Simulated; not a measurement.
# LiPS3: what the settings do to the optical spectrum, part 2 of 2

Aim: to see which settings the spectrum of LiPS3 depends on, and what each costs.

DFT, r2SCAN, plane-wave PAW, default files, scalar-relativistic, independent-particle optical response without local fields.

So far. Step 6 (Scissors of 1.6 eV): ε∞ goes from 5.53 to 4.61, the least direct gap goes from 2.56 to 4.16 eV, the onset goes from 2.58 to 4.16 eV and the main peak goes from 7.97 to 9.57 eV, at about the same cost.

## (7) Scissors of 2 eV

The input, input.yaml:

```yaml
crystal:
  lattice:
    - [5.5578, -3.5035, 0.0]
    - [5.5578, 3.5035, 0.0]
    - [-3.7957895619, 0.0, 5.3074392707]
  atoms:
    - { symbol: S, position: [0.6808, 0.6808, 0.0615] }
    - { symbol: S, position: [0.3192, 0.3192, 0.9385] }
    - { symbol: S, position: [0.8022, 0.8022, 0.6739] }
    - { symbol: S, position: [0.1978, 0.1978, 0.3261] }
    - { symbol: S, position: [0.7788, 0.2212, 0.5] }
    - { symbol: S, position: [0.2212, 0.7788, 0.5] }
    - { symbol: P, position: [0.8461, 0.8461, 0.4194] }
    - { symbol: P, position: [0.1539, 0.1539, 0.5806] }
    - { symbol: Li, position: [0.2407, 0.7593, 0.0] }
    - { symbol: Li, position: [0.7593, 0.2407, 0.0] }
kpoints:
  mp_grid: { grid: [5, 5, 5] }
scf:
  occupations: { method: fixed }
hamiltonian:
  xc: r2scan
  pseudopotentials: { kind: paw }
output:
  optics:
    e_range: [0, 14]
    de: 0.05
    sigma: 0.1
    scissors: 2.0
    nscf_kmesh: { grid: [4, 4, 4] }
    bands: { spectra_wanted_up_to: 14 }
```

Launch:

```
dft run input.yaml --threads 4 --pin off --max-ram 8192MiB --backend cpu --events-out ev --progress --plain --runs-dir out
```

It took 2.9 min on 4 threads of Intel Xeon at 2.50GHz (Skylake/Cascade Lake), shared host; peak memory 2.3 GiB; 11 min of CPU time.

Numbers from this step:

| Quantity | Value |
| --- | --- |
| electronic dielectric constant ε∞, mean over x, y and z (by symmetry where fewer were run) | 4.445 |
| absorption onset, first axis (α over 10⁴ cm⁻¹, or the direct gap if that lies higher) | 4.560 eV |
| main peak of Im epsilon, first axis | 9.974 eV |
| least direct gap on the mesh | 4.560 eV |
| spectra valid up to | 20.11 eV |

The Im ε, E ∥ x has structure finer than the step of the table below, so its rows give means over 0.5 eV, whole bins alone (the curve runs from 0 to 14 eV). Peaks (eV: height): base run 3.65: 7.55, 7.95: 14.9; scissors of 2 eV 5.65: 7.55, 9.95: 14.9.

The runs together, line E ∥ x. Table of Im ε, E ∥ x by photon energy; means over each step:

```
photon energy (eV)  base run  scissors of 2 eV
               2.0         0                 0
               2.5     0.304                 0
               3.0      2.28                 0
               3.5      5.41                 0
               4.0      5.89                 0
               4.5      5.33             0.304
               5.0      5.39              2.28
               5.5      5.16              5.41
               6.0      3.86              5.89
               6.5      3.97              5.33
               7.0      5.27              5.39
               7.5      8.02              5.16
               8.0      12.9              3.86
               8.5      7.51              3.97
               9.0      5.54              5.27
               9.5      4.87              8.02
              10.0      4.15              12.9
              10.5      3.58              7.51
              11.0      2.81              5.54
              11.5      2.26              4.87
              12.0      1.66              4.15
              12.5      1.41              3.58
              13.0      1.15              2.81
              13.5     0.970              2.26
```

ε∞ goes from 5.53 to 4.45, the least direct gap goes from 2.56 to 4.56 eV, the onset goes from 2.58 to 4.56 eV and the main peak goes from 7.97 to 9.97 eV, at about the same cost.

## (8) The ladder

Times are for 4 threads of Intel Xeon at 2.50GHz (Skylake/Cascade Lake), shared host. The runs compared:

```
no.                 run  least direct gap on the mesh (eV)  absorption onset, first axis (α over 10⁴ cm⁻¹, or the direct gap if that lies higher) (eV)  electronic dielectric constant ε∞, mean over x, y and z (by symmetry where fewer were run)  main peak of Im epsilon, first axis (eV)     time  memory (GiB)
  1            spectrum                              2.560                                                                                       2.581                                                                                       5.530                                     7.974  3.2 min           2.4
  2  scissors of 0.4 eV                              2.960                                                                                       2.973                                                                                       5.253                                     8.374  3.1 min           2.4
  3  scissors of 0.8 eV                              3.360                                                                                       3.367                                                                                       5.013                                     8.774    3 min           2.3
  4  scissors of 1.2 eV                              3.760                                                                                       3.762                                                                                       4.802                                     9.174  2.9 min           2.4
  5  scissors of 1.6 eV                              4.160                                                                                       4.160                                                                                       4.614                                     9.574  2.8 min           2.4
  6    scissors of 2 eV                              4.560                                                                                       4.560                                                                                       4.445                                     9.974  2.9 min           2.3
```

## (9) Results

| Quantity | Value |
| --- | --- |
| electronic dielectric constant ε∞, mean over x, y and z (by symmetry where fewer were run) (independent particles) | 5.53 |
| absorption onset, first axis (α over 10⁴ cm⁻¹, or the direct gap if that lies higher) | 2.58 eV |
| main peak of Im epsilon, first axis | 7.97 eV |
| photocurrent from vertical transitions in a film 500 nm thick on a perfect mirror (two passes), AM1.5G, no front reflection, all carriers collected | 5.24 mA/cm² |

**Reading.** ε∞ moves most in “scissors of 2 eV” (-20 %), “scissors of 1.6 eV” (-17 %) and “scissors of 1.2 eV” (-13 %). The absorption coefficient passes 10⁴ cm⁻¹ at 2.58 eV, inside the visible range. Across the runs of step 8 the least direct gap on the mesh runs from 2.56 eV (spectrum) to 4.56 eV (scissors of 2 eV). Excitons and phonon-assisted transitions are missing, and so are local fields; r2SCAN gaps are as a rule too small, which pulls the onset down and ε∞ up. In the base run ε includes the program's bounded estimate of what the bands above those summed add.

[Logs are printed without paths, hosts, clocks, repeated set-up lines and the standing remarks that a program may print on its own settings, such as how far it seeks lower states.]

[Hosts, paths, dates, database ids (printed as entryN), source tags and the programs' standing remarks are cut or masked in the printed files.]
